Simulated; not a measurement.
## Charge state +1 of Se_H in BeH2 (Ibam)

How does the lattice of BeH2 (Ibam) respond to Se_H at charge +1, and which states lie at the filling edge? The model is a cell of 72 host atoms with 1 H taken out and 1 Se put in.

Calculated with an electronic-structure code; plane-wave PAW DFT, PBEsol; relaxation and single points of a defect supercell at fixed charge in a uniform background.

## Step 1: The structure

The cell holds 72 atoms: 24 Be, 47 H and 1 Se. Its edges and angles: a = 11.555 Å, b = 8.530 Å, c = 9.625 Å, α = 78.8°, β = 46.4°, γ = 54.8°. It derives from BeH2 (space group Ibam). Nearest the centre at fractional (0.539, 0.461, 0.280): Se55 at 0.00 Å, Be23 at 1.44 Å, Be14 at 1.44 Å, H70 at 2.33 Å, H66 at 2.33 Å, H43 at 2.34 Å, H41 at 2.34 Å, H35 at 2.38 Å. The cell carries charge +1.

The host's dielectric constants go in as inputs: (3.63, 3.74, 3.59) for the electrons alone, (4.37, 5.16, 5.26) with the ions, from a response run on this crystal (DFPT, PBEsol) at that run's own cell.

The cell's shortest repeat is 8.0 Å.

## Step 2: Geometry, PBEsol

Random displacements of about 0.05 Å break the site symmetry at the start, so that the relaxation can reach a distorted minimum if there is one. Forces are taken at one point at (¼, ¼, ¼). The cell holds 1 electron fewer than the neutral one, with a uniform background that keeps it neutral on the whole.

Input file qp1.relax/input.yaml:

```yaml
crystal:
  lattice:
    - [0.0, 8.75735955, 7.53777216]
    - [3.99332615, 0.0, 7.53777216]
    - [3.99332615, 8.75735955, 0.0]
  atoms:
    - { symbol: Be, position: [0.125, 0.625, 0.375] }
    - { symbol: Be, position: [0.375, 0.875, 0.625] }
    - { symbol: Be, position: [0.625, 0.125, 0.875] }
    - { symbol: Be, position: [0.875, 0.375, 0.125] }
    - { symbol: Be, position: [0.125, 0.625, 0.875] }
    - { symbol: Be, position: [0.375, 0.875, 0.125] }
    - { symbol: Be, position: [0.625, 0.125, 0.375] }
    - { symbol: Be, position: [0.875, 0.375, 0.625] }
    - { symbol: Be, position: [0.02468412, 0.47531588, 0.64340939] }
    - { symbol: Be, position: [0.27468412, 0.72531588, 0.89340939] }
    - { symbol: Be, position: [0.52468412, 0.97531588, 0.14340939] }
    - { symbol: Be, position: [0.77468412, 0.22531588, 0.39340939] }
    - { symbol: Be, position: [0.14340939, 0.35659061, 0.02468412] }
    - { symbol: Be, position: [0.39340939, 0.60659061, 0.27468412] }
    - { symbol: Be, position: [0.64340939, 0.85659061, 0.52468412] }
    - { symbol: Be, position: [0.89340939, 0.10659061, 0.77468412] }
    - { symbol: Be, position: [0.10659061, 0.89340939, 0.22531588] }
    - { symbol: Be, position: [0.35659061, 0.14340939, 0.47531588] }
    - { symbol: Be, position: [0.60659061, 0.39340939, 0.72531588] }
    - { symbol: Be, position: [0.85659061, 0.64340939, 0.97531588] }
    - { symbol: Be, position: [0.22531588, 0.77468412, 0.60659061] }
    - { symbol: Be, position: [0.47531588, 0.02468412, 0.85659061] }
    - { symbol: Be, position: [0.72531588, 0.27468412, 0.10659061] }
    - { symbol: Be, position: [0.97531588, 0.52468412, 0.35659061] }
    - { symbol: H, position: [0.16190418, 0.99209117, 0.24854513] }
    - { symbol: H, position: [0.41190418, 0.24209117, 0.49854513] }
    - { symbol: H, position: [0.66190418, 0.49209117, 0.74854513] }
    - { symbol: H, position: [0.91190418, 0.74209117, 0.99854513] }
    - { symbol: H, position: [0.00790883, 0.83809582, 0.40254049] }
    - { symbol: H, position: [0.25790883, 0.08809582, 0.65254049] }
    - { symbol: H, position: [0.50790883, 0.33809582, 0.90254049] }
    - { symbol: H, position: [0.75790883, 0.58809582, 0.15254049] }
    - { symbol: H, position: [0.24854513, 0.59745951, 0.66190418] }
    - { symbol: H, position: [0.49854513, 0.84745951, 0.91190418] }
    - { symbol: H, position: [0.74854513, 0.09745951, 0.16190418] }
    - { symbol: H, position: [0.99854513, 0.34745951, 0.41190418] }
    - { symbol: H, position: [0.09745951, 0.74854513, 0.99209117] }
    - { symbol: H, position: [0.34745951, 0.99854513, 0.24209117] }
    - { symbol: H, position: [0.59745951, 0.24854513, 0.49209117] }
    - { symbol: H, position: [0.84745951, 0.49854513, 0.74209117] }
    - { symbol: H, position: [0.21958051, 0.78041949, 0.46069034] }
    - { symbol: H, position: [0.46958051, 0.03041949, 0.71069034] }
    - { symbol: H, position: [0.71958051, 0.28041949, 0.96069034] }
    - { symbol: H, position: [0.96958051, 0.53041949, 0.21069034] }
    - { symbol: H, position: [0.21069034, 0.28930966, 0.46958051] }
    - { symbol: H, position: [0.46069034, 0.53930966, 0.71958051] }
    - { symbol: H, position: [0.71069034, 0.78930966, 0.96958051] }
    - { symbol: H, position: [0.96069034, 0.03930966, 0.21958051] }
    - { symbol: H, position: [0.03041949, 0.46958051, 0.78930966] }
    - { symbol: H, position: [0.28041949, 0.71958051, 0.03930966] }
    - { symbol: H, position: [0.53041949, 0.96958051, 0.28930966] }
    - { symbol: H, position: [0.78041949, 0.21958051, 0.53930966] }
    - { symbol: H, position: [0.03930966, 0.96069034, 0.78041949] }
    - { symbol: H, position: [0.28930966, 0.21069034, 0.03041949] }
    - { symbol: Se, position: [0.53930966, 0.46069034, 0.28041949] }
    - { symbol: H, position: [0.78930966, 0.71069034, 0.53041949] }
    - { symbol: H, position: [0.15254049, 0.50145487, 0.25790883] }
    - { symbol: H, position: [0.40254049, 0.75145487, 0.50790883] }
    - { symbol: H, position: [0.65254049, 0.00145487, 0.75790883] }
    - { symbol: H, position: [0.90254049, 0.25145487, 0.00790883] }
    - { symbol: H, position: [0.00145487, 0.65254049, 0.58809582] }
    - { symbol: H, position: [0.25145487, 0.90254049, 0.83809582] }
    - { symbol: H, position: [0.50145487, 0.15254049, 0.08809582] }
    - { symbol: H, position: [0.75145487, 0.40254049, 0.33809582] }
    - { symbol: H, position: [0.24209117, 0.41190418, 0.84745951] }
    - { symbol: H, position: [0.49209117, 0.66190418, 0.09745951] }
    - { symbol: H, position: [0.74209117, 0.91190418, 0.34745951] }
    - { symbol: H, position: [0.99209117, 0.16190418, 0.59745951] }
    - { symbol: H, position: [0.08809582, 0.25790883, 0.00145487] }
    - { symbol: H, position: [0.33809582, 0.50790883, 0.25145487] }
    - { symbol: H, position: [0.58809582, 0.75790883, 0.50145487] }
    - { symbol: H, position: [0.83809582, 0.00790883, 0.75145487] }
  host:
    repeats: [1, 1, 1]
    atoms:
      - { symbol: Be, position: [0.125, 0.625, 0.375] }
      - { symbol: Be, position: [0.375, 0.875, 0.625] }
      # ... 70 more atoms of the perfect host
total_charge: 1
basis:
  ecutwfc: 420
  xc_grid: 2
hamiltonian:
  xc: pbesol
kpoints:
  mp_grid: { grid: [1, 1, 1], shift: [0.25, 0.25, 0.25] }
scf:
  occupations: { method: fixed }
  max_iter: 100
output:
  forces: true
  charged_corrections:
    epsilon: [3.63, 3.74, 3.59]
    static_epsilon: [4.37, 5.16, 5.26]
    defect_position: [0.53931, 0.46069, 0.280419]
relax:
  f_tol: 0.02
  max_steps: 80
  random_displacement: { amplitude: 0.05, seed: 5357 }
checkpoint:
  write: "../qp1.relax.run"
  compress: false
  write_wavefunctions: true
  write_every: 100000
```

Run with:

```
$ dft run input.yaml --threads 4 --pin off --max-ram 7536MiB --backend cpu --events-out ev --progress --plain --runs-dir out
```

Numbers of over 12 decimals in the logs are rounded to 6 here.

Log:

```text
[... repeated set-up lines and file paths are left out, and long positions are rounded to six places ...]
Engine: dft, aarch64-unknown-linux-gnu
Pseudopotentials: kind: paw
Pseudopotential: Be, paw, valence charge 2, recommended cutoff 420 eV (normal), Be.paw
Pseudopotential: H, paw, valence charge 1, recommended cutoff 420 eV (normal), H.paw
Pseudopotential: Se, paw, valence charge 16, recommended cutoff 420 eV (normal), Se.paw
Functional definition: PBEsol
  exchange = pbesol_x
  correlation = pbesol_c
Crystal: 72 atoms, lattice volume = 527.207 Å³
Basis set: ecut = 420 eV, 10305 PW (Γ), exchange–correlation on 160×120×144 points (8 copies of the dense FFT grid, shifted against one another)
Bands: 127, of which v1, the nominal top of the filled ones, is band 55 counted from 1 (54 counted from 0)
Symmetry: 1 space group operations
k-points: 1
Non-local potential: Be, projectors of the file, l = 0: 2, l = 1: 2, l = 2: 1
Non-local potential: H, projectors of the file, l = 0: 2, l = 1: 1
Non-local potential: Se, projectors of the file, l = 0: 2, l = 1: 2, l = 2: 3, l = 3: 1
PAW form: soft (Blöchl's): semilocal exchange-correlation on the pseudo side does not see the compensation charge
PAW frozen core: Be, regenerated for the run's functional, and the local potential with it (the file was generated under x = pbe(κ = 0.804, μ = 0.219515), c = pbe(β = 0.066725))
PAW frozen core: Se, regenerated for the run's functional, and the local potential with it (the file was generated under x = pbe(κ = 0.804, μ = 0.219515), c = pbe(β = 0.066725))
PAW one-centre angular grid: Be, 110 points (default); XC on 64 Gauss nodes
PAW one-centre angular grid: H, 110 points (default); XC on 64 Gauss nodes
PAW one-centre angular grid: Se, 590 points (default); XC on 64 Gauss nodes
Initial density: superposition of atomic densities (neutral atoms scaled as one to the charged cell's electrons: chi_scale 0, normalization atom), corrected by the library's trained network
Initial wavefunctions: pseudopotential atomic-orbital guess
Functional: x = pbesol(κ = 0.804, μ = 0.123457), c = pbesol(β = 0.046)
SCF iter   1: F=—  HF=-8318.824516 eV  |F-HF|=—  |Δ(HF+E_count)|=         —  Δρ=1.47e-2  dr2=1.43e0  ethr=1.77e-3  ⟨swp⟩=6.0  Hψ=499  notcnv=0  defer=68
preconditioner: auto → Resta (q_TF=auto, 2.101 Å⁻¹)  ε∞=2.7  [insulator: Δε(μ)=0.454 eV  Ē_g=12.395 eV  n_scr=78 (ndim 8)  ℏωp=16.2 eV  f_vac=0.000  ε∞_Penn≈2.7]
SCF iter   2: F=—  HF=-8318.392583 eV  |F-HF|=—  |Δ(HF+E_count)|=   4.32e-1  Δρ=6.77e-3  dr2=2.08e-1  ethr=1.30e-3  ⟨swp⟩=2.0  Hψ=189  notcnv=0  defer=68
SCF iter   3: F=—  HF=-8318.326156 eV  |F-HF|=—  |Δ(HF+E_count)|=   6.64e-2  Δρ=3.94e-3  dr2=9.99e-2  ethr=1.89e-4  ⟨swp⟩=3.0  Hψ=117  notcnv=0  defer=70
SCF iter   4: F=—  HF=-8318.342668 eV  |F-HF|=—  |Δ(HF+E_count)|=   1.65e-2  Δρ=7.08e-3  dr2=3.24e-1  ethr=9.08e-5  ⟨swp⟩=3.0  Hψ=112  notcnv=0  defer=70  recentre
SCF iter   5: F=—  HF=-8318.320074 eV  |F-HF|=—  |Δ(HF+E_count)|=   2.26e-2  Δρ=1.40e-3  dr2=1.27e-2  ethr=9.08e-5  ⟨swp⟩=2.0  Hψ=60  notcnv=0  defer=70
SCF iter   6: F=—  HF=-8318.318603 eV  |F-HF|=—  |Δ(HF+E_count)|=   1.47e-3  Δρ=5.04e-4  dr2=1.45e-3  ethr=1.16e-5  ⟨swp⟩=3.0  Hψ=112  notcnv=0  defer=70
SCF iter   7: F=—  HF=-8318.318860 eV  |F-HF|=—  |Δ(HF+E_count)|=   2.57e-4  Δρ=1.67e-4  dr2=1.83e-4  ethr=1.32e-6  ⟨swp⟩=3.0  Hψ=183  notcnv=0  defer=70
SCF iter   8: F=—  HF=-8318.318904 eV  |F-HF|=—  |Δ(HF+E_count)|=   4.39e-5  Δρ=8.66e-5  dr2=5.21e-5  ethr=1.66e-7  ⟨swp⟩=1.0  Hψ=59  notcnv=0  defer=70
SCF iter   9: F=-8318.318906 eV  HF=-8318.318911 eV  |F-HF|=5.38e-6  |Δ(HF+E_count)|=   7.46e-6  Δρ=3.67e-5  dr2=8.72e-6  ethr=9.09e-9  ⟨swp⟩=2.0  Hψ=295  notcnv=0
SCF 1 converged in 9 iterations: F = -8318.318906 eV  dr2 = 8.72e-6
  greatest PAW one-centre occupation: 1.000 electrons in one spin orbital (limit 2), on the Se atom at site 54 (counted from 0), in its partial waves of l = 2
relax step   1: F+E_penalty+E_count = -8318.31890565 eV  Δ(F+E_penalty+E_count) = +0.000e0 eV  max|allowed force component| = 2.227e1 eV/Å  Δτ_max = 0.0000 Å  (9 SCF iters, dr2 threshold 1.00e-5 eV, accepted)
[... the SCF cycles and remarks between the steps are left out from here to the last step ...]
relax step   2: F+E_penalty+E_count = -8325.43441480 eV  Δ(F+E_penalty+E_count) = -7.116e0 eV  max|allowed force component| = 9.872e0 eV/Å  Δτ_max = 0.1996 Å  (8 SCF iters, dr2 threshold 1.00e-4 eV, accepted)
relax step   3: F+E_penalty+E_count = -8328.32457430 eV  Δ(F+E_penalty+E_count) = -2.890e0 eV  max|allowed force component| = 3.256e0 eV/Å  Δτ_max = 0.1966 Å  (7 SCF iters, dr2 threshold 1.00e-4 eV, accepted)
relax step   4: F+E_penalty+E_count = -8329.09856853 eV  Δ(F+E_penalty+E_count) = -7.740e-1 eV  max|allowed force component| = 9.540e-1 eV/Å  Δτ_max = 0.1942 Å  (6 SCF iters, dr2 threshold 1.00e-4 eV, accepted)
relax step   5: F+E_penalty+E_count = -8329.35075151 eV  Δ(F+E_penalty+E_count) = -2.522e-1 eV  max|allowed force component| = 3.328e-1 eV/Å  Δτ_max = 0.1903 Å  (6 SCF iters, dr2 threshold 7.81e-5 eV, accepted)
relax step   6: F+E_penalty+E_count = -8329.51011913 eV  Δ(F+E_penalty+E_count) = -1.594e-1 eV  max|allowed force component| = 4.451e-1 eV/Å  Δτ_max = 0.1949 Å  (6 SCF iters, dr2 threshold 9.51e-6 eV, accepted)
relax step   7: F+E_penalty+E_count = -8329.83561759 eV  Δ(F+E_penalty+E_count) = -3.255e-1 eV  max|allowed force component| = 7.280e-1 eV/Å  Δτ_max = 0.1948 Å  (5 SCF iters, dr2 threshold 2.41e-5 eV, accepted)
relax step   8: F+E_penalty+E_count = -8330.27519142 eV  Δ(F+E_penalty+E_count) = -4.396e-1 eV  max|allowed force component| = 5.408e-1 eV/Å  Δτ_max = 0.1949 Å  (5 SCF iters, dr2 threshold 1.00e-4 eV, accepted)
relax step   9: F+E_penalty+E_count = -8330.57985726 eV  Δ(F+E_penalty+E_count) = -3.047e-1 eV  max|allowed force component| = 6.435e-1 eV/Å  Δτ_max = 0.1987 Å  (5 SCF iters, dr2 threshold 1.00e-4 eV, accepted)
relax step  10: F+E_penalty+E_count = -8330.78321031 eV  Δ(F+E_penalty+E_count) = -2.034e-1 eV  max|allowed force component| = 6.114e-1 eV/Å  Δτ_max = 0.1957 Å  (5 SCF iters, dr2 threshold 1.00e-4 eV, accepted)
relax step  11: F+E_penalty+E_count = -8331.04571792 eV  Δ(F+E_penalty+E_count) = -2.625e-1 eV  max|allowed force component| = 4.593e-1 eV/Å  Δτ_max = 0.2000 Å  (5 SCF iters, dr2 threshold 1.00e-4 eV, accepted)
relax step  12: F+E_penalty+E_count = -8331.21847431 eV  Δ(F+E_penalty+E_count) = -1.728e-1 eV  max|allowed force component| = 6.601e-1 eV/Å  Δτ_max = 0.1948 Å  (5 SCF iters, dr2 threshold 1.00e-4 eV, accepted)
[...]
relax step  20: F+E_penalty+E_count = -8331.69813366 eV  Δ(F+E_penalty+E_count) = -6.199e-2 eV  max|allowed force component| = 3.731e-1 eV/Å  Δτ_max = 0.1951 Å  (5 SCF iters, dr2 threshold 4.96e-5 eV, accepted)
relax step  21: F+E_penalty+E_count = -8331.73650720 eV  Δ(F+E_penalty+E_count) = -3.837e-2 eV  max|allowed force component| = 4.007e-1 eV/Å  Δτ_max = 0.1983 Å  (5 SCF iters, dr2 threshold 8.99e-5 eV, accepted)
relax step  22: F+E_penalty+E_count = -8331.77456001 eV  Δ(F+E_penalty+E_count) = -3.805e-2 eV  max|allowed force component| = 2.653e-1 eV/Å  Δτ_max = 0.2000 Å  (5 SCF iters, dr2 threshold 1.00e-4 eV, accepted)
relax step  23: F+E_penalty+E_count = -8331.79078933 eV  Δ(F+E_penalty+E_count) = -1.623e-2 eV  max|allowed force component| = 2.695e-1 eV/Å  Δτ_max = 0.1136 Å  (5 SCF iters, dr2 threshold 3.08e-5 eV, accepted)
relax step  24: F+E_penalty+E_count = -8331.80271298 eV  Δ(F+E_penalty+E_count) = -1.192e-2 eV  max|allowed force component| = 1.039e-1 eV/Å  Δτ_max = 0.0642 Å  (4 SCF iters, dr2 threshold 3.18e-5 eV, accepted)
relax step  25: F+E_penalty+E_count = -8331.78239467 eV  Δ(F+E_penalty+E_count) = +2.032e-2 eV  max|allowed force component| = 1.491e-1 eV/Å  Δτ_max = 0.2000 Å  (6 SCF iters, dr2 threshold 1.60e-6 eV, rejected (line search))
relax step  26: F+E_penalty+E_count = -8331.81152460 eV  Δ(F+E_penalty+E_count) = -8.812e-3 eV  max|allowed force component| = 2.719e-2 eV/Å  Δτ_max = 0.0949 Å  (7 SCF iters, accepted)
relax step  27: F+E_penalty+E_count = -8331.81291138 eV  Δ(F+E_penalty+E_count) = -1.387e-3 eV  max|allowed force component| = 3.155e-2 eV/Å  Δτ_max = 0.0550 Å  (6 SCF iters, accepted)
relax step  28: F+E_penalty+E_count = -8331.81404962 eV  Δ(F+E_penalty+E_count) = -1.138e-3 eV  max|allowed force component| = 3.632e-2 eV/Å  Δτ_max = 0.0146 Å  (5 SCF iters, accepted)
relax step  29: F+E_penalty+E_count = -8331.81799371 eV  Δ(F+E_penalty+E_count) = -3.944e-3 eV  max|allowed force component| = 1.291e-1 eV/Å  Δτ_max = 0.1141 Å  (6 SCF iters, dr2 threshold 1.32e-6 eV, accepted)
relax step  30: F+E_penalty+E_count = -8331.81889672 eV  Δ(F+E_penalty+E_count) = -9.030e-4 eV  max|allowed force component| = 9.224e-2 eV/Å  Δτ_max = 0.0484 Å  (4 SCF iters, dr2 threshold 1.67e-5 eV, accepted)
relax step  31: F+E_penalty+E_count = -8331.82193793 eV  Δ(F+E_penalty+E_count) = -3.041e-3 eV  max|allowed force component| = 2.025e-2 eV/Å  Δτ_max = 0.0338 Å  (4 SCF iters, dr2 threshold 4.34e-6 eV, accepted)
SCF iter   1: F=—  HF=-8331.822699 eV  |F-HF|=—  |Δ(HF+E_count)|=         —  Δρ=6.73e-4  dr2=1.53e-3  ethr=1.65e-5  ⟨swp⟩=5.0  Hψ=225  notcnv=0  defer=70
SCF iter   2: F=—  HF=-8331.822398 eV  |F-HF|=—  |Δ(HF+E_count)|=   3.01e-4  Δρ=3.47e-4  dr2=3.94e-4  ethr=1.39e-6  ⟨swp⟩=1.0  Hψ=135  notcnv=0  defer=70
SCF iter   3: F=—  HF=-8331.822296 eV  |F-HF|=—  |Δ(HF+E_count)|=   1.01e-4  Δρ=1.42e-5  dr2=1.32e-6  ethr=3.58e-7  ⟨swp⟩=2.0  Hψ=112  notcnv=0  defer=64
SCF iter   4: F=—  HF=-8331.822297 eV  |F-HF|=—  |Δ(HF+E_count)|=   1.07e-6  Δρ=4.65e-6  dr2=1.03e-7  ethr=9.09e-11  ⟨swp⟩=4.0  Hψ=296  notcnv=0
SCF iter   5: F=-8331.822297 eV  HF=-8331.822297 eV  |F-HF|=6.34e-9  |Δ(HF+E_count)|=   1.94e-8  Δρ=1.65e-6  dr2=1.54e-8  ethr=9.09e-11  ⟨swp⟩=4.0  Hψ=292  notcnv=0
SCF 32 converged in 5 iterations: F = -8331.822297 eV  dr2 = 1.54e-8
relax step  32: F+E_penalty+E_count = -8331.82229739 eV  Δ(F+E_penalty+E_count) = -3.595e-4 eV  max|allowed force component| = 1.703e-2 eV/Å  Δτ_max = 0.0129 Å  (5 SCF iters, accepted)
NSCF: frozen V_eff on 1 k-points
the band table was solved once a step of the walk had ended and its energy, with any forces and stress, was formed, with the checks that follow a solve (805 applications of the Hamiltonian). They found nothing against the state; [...]
SCF converged after 5 iterations
Free energy (F): -8331.822297 eV
Harris-Foulkes:  -8331.822297 eV  (|F-HF|=6.34e-9)
Internal energy: -8331.822297 eV  (E = F + TS)
E sigma→0 (E₀):  -8331.822297 eV
Fermi energy:    0.152983 eV
--- Per-component energies (eV) ---
  E_band       = -766.123479
  E_kinetic    = 1233.280103
  E_local      = -4628.570224  (includes V_loc(G=0)·N_el)
  E_nonlocal   = -410.256190
  E_hartree    = 1999.313948
  E_xc         = -971.093511
  E_vxc        = -1114.353672  (∫ρ·V_xc dr)
  E_paw        = -3264.962220  (= ΣΔE_a)
  E_vpaw       = 155.213837  (= ΣTr[D̂ρ^β])
  E_aug_tail   = -0.060502  (compensation charges beyond the density's cutoff)
  E_ewald      = -2290.710904
  E_core_change = 1.237202  (= ΣΔE_core)
  E_smearing   = -0.000000  (= −TS)
  E_closure    = -0.000000  (closes the sum)
  E_deformation_potential = 9.660398  (in the stress; not in F)
  Σ components = -8331.822297   (vs F -8331.822297, Δ=0.00e0)
--- Forces (eV/Å), atoms counted from 1 ---
  atom   1  Be    -0.00123681    -0.00236307    -0.00129632
  atom   2  Be     0.00024260    -0.00072997     0.00261642
  [... 11 atoms left out ...]
  atom  14  Be    -0.00103385     0.00207970     0.00095783
  [... 8 atoms left out ...]
  atom  23  Be     0.00086681    -0.00335874     0.00230578
  [... 11 atoms left out ...]
  atom  35  H      0.00064498    -0.00065379    -0.00154055
  [... 5 atoms left out ...]
  atom  41  H     -0.00006208     0.00004183     0.00021191
  [... 1 atom left out ...]
  atom  43  H      0.00277742     0.00117669     0.00208205
  [... 11 atoms left out ...]
  atom  55  Se    -0.01391850    -0.01702999    -0.01254297
  [... 2 atoms left out ...]
  atom  58  H     -0.00109618    -0.00082478     0.00088471
  [... 1 atom left out ...]
  atom  60  H     -0.00232028    -0.00061070    -0.00076486
  [... 5 atoms left out ...]
  atom  66  H     -0.00113235     0.00009112     0.00152732
  [... 3 atoms left out ...]
  atom  70  H     -0.00116455    -0.00234144    -0.00041546
  [... 2 atoms left out ...]
  max |Σ_I F_I| component: 1.48e-5 eV/Å
--- Charged-cell corrections in eV (Makov–Payne, q = +1.000 e, ε = [4.370, 5.160, 5.260]) ---
  F (periodic)     = -8331.822297  (uncorrected; the corrections below are reported, never added to it)
  E_corr1          = +0.519439  (monopole, q²α_M/2ε̄L, of the cell on which ε is isotropic)
  F Makov-Payne    = -8331.302858  (F + E_corr1; no measured alignment; for a localised charge, not one spread in a band: unchecked)
  no potential alignment in this run, which stands beside a crystal: run the host's input off dft write-host-input, and read the two finished runs by dft place-levels (neither reads a slab, a wire or a sheet, whose cell leaves a vacuum)
--- Band table (eV) ---
  k-point 0: bands = ["-45.9820", "-45.9359", "-45.9315", "-45.8480", [... 119 left out ...] "12.8083", "12.9821", "13.0227", "13.1353"]
--- Relaxed structure (32 steps of the walk, 31 accepted, 0 SCFs on fresh bases) ---
  F+E_penalty+E_count = -8331.82229739 eV   max|allowed force component| = 1.703e-2 eV/Å
  atoms:
    - { symbol: Be, position: [0.093948, 0.648052, 0.377588] }
    - { symbol: Be, position: [0.369694, 0.892200, 0.639730] }
    [... 11 atoms left out ...]
    - { symbol: Be, position: [0.344694, 0.636995, 0.310257] }
    [... 8 atoms left out ...]
    - { symbol: Be, position: [0.765582, 0.229630, 0.088639] }
    [... 11 atoms left out ...]
    - { symbol: H, position: [0.869587, 0.043948, 0.116254] }
    [... 5 atoms left out ...]
    - { symbol: H, position: [0.179050, 0.802038, 0.500964] }
    [... 1 atom left out ...]
    - { symbol: H, position: [0.708497, 0.271535, 0.981882] }
    [... 11 atoms left out ...]
    - { symbol: Se, position: [0.438164, 0.355354, 0.398358] }
    [... 2 atoms left out ...]
    - { symbol: H, position: [0.351208, 0.853414, 0.510179] }
    [... 1 atom left out ...]
    - { symbol: H, position: [0.864659, 0.316295, 0.009892] }
    [... 5 atoms left out ...]
    - { symbol: H, position: [0.503854, 0.649202, 0.136279] }
    [... 3 atoms left out ...]
    - { symbol: H, position: [0.299648, 0.573997, 0.236926] }
    [... 2 atoms left out ...]
```

The job ended after 2.3 min (4 threads of Arm Neoverse N1, shared host; peak memory 0.81 GiB).

[end of part 1 of 2]

[Logs are printed without paths, hosts, clocks, repeated set-up lines and the standing remarks that a program may print on its own settings, such as how far it seeks lower states.]

[Hosts, paths, dates, database ids (printed as entryN), source tags and the programs' standing remarks are cut or masked in the printed files.]

[A defect's name tells the site on which it was built; relaxed atoms can leave that site.]

[For some hosts the program warned that the k-mesh of the response run may be too coarse for force constants and the static dielectric constant; such warnings are not shown here.]
